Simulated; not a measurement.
Planning a run of the program on MgSiN2 (Pna2_1). The input:

```yaml
crystal:
  lattice:
    - [5.27078, 0.0, 0.0]
    - [0.0, 6.46916, 0.0]
    - [0.0, 0.0, 4.98401]
  atoms:
    - { symbol: Mg, position: [0.08448, 0.62255, 0.9866] }
    - { symbol: Mg, position: [0.91552, 0.37745, 0.4866] }
    - { symbol: Mg, position: [0.41552, 0.12255, 0.4866] }
    - { symbol: Mg, position: [0.58448, 0.87745, 0.9866] }
    - { symbol: Si, position: [0.0693, 0.1249, 0.0] }
    - { symbol: Si, position: [0.9307, 0.8751, 0.5] }
    - { symbol: Si, position: [0.4307, 0.6249, 0.5] }
    - { symbol: Si, position: [0.5693, 0.3751, 0.0] }
    - { symbol: "N", position: [0.04855, 0.09562, 0.3472] }
    - { symbol: "N", position: [0.95145, 0.90438, 0.8472] }
    - { symbol: "N", position: [0.45145, 0.59562, 0.8472] }
    - { symbol: "N", position: [0.54855, 0.40438, 0.3472] }
    - { symbol: "N", position: [0.10859, 0.65527, 0.4102] }
    - { symbol: "N", position: [0.89141, 0.34473, 0.9102] }
    - { symbol: "N", position: [0.39141, 0.15527, 0.9102] }
    - { symbol: "N", position: [0.60859, 0.84473, 0.4102] }
kpoints:
  mp_grid: { grid: [4, 2, 4] }
hamiltonian:
  xc: lda
  pseudopotentials: { kind: paw, source: dft }
scf:
  occupations: { method: fixed }
gw:
  n_empty_bands: 1381
  ecut_chi: 234.0
  qp_bands: [v4, c4]
  qp_kpoints: band_edges
  screening: { model: contour_deformation }
```

```sh
dft run input.yaml --threads 3 --pin off --max-ram 92160MiB --backend cuda --events-out ev --progress --plain --runs-dir out --devices 1 --max-vram 13GiB
```

Question: How long will it take on 1 × NVIDIA H100 80GB HBM3 (shared by 6 runs) with 3 threads of AMD EPYC 7R13 (Zen 3), shared host, and how much memory?

It took 5.1 min; on shared hardware allow 2.6 min to 10 min. Peak host memory was 10 GiB. The sizes that set the cost: 9893 plane waves a state, 18 irreducible k points, 1429 bands summed, 1393 plane waves in the screening and 9 SCF cycles.

The screening grows as filled bands × empty bands × pairs of k points, times the square of the screening basis for the matrix.

[Paths, hosts, dates, memory and timing lines, banners, echoed tables and standing remarks are left out of the program output.]

[Logs are printed without paths, hosts, clocks, repeated set-up lines and the standing remarks that a program may print on its own settings, such as how far it seeks lower states.]

[Runs of the session that timed out or met a known fault of the program may be left out.]

[Cells called generated may have been cut or substituted from an entry of the Crystallography Open Database or the Materials Project.]

[Hosts, paths, dates, database ids (printed as entryN), source tags and the programs' standing remarks are cut or masked in the printed files.]
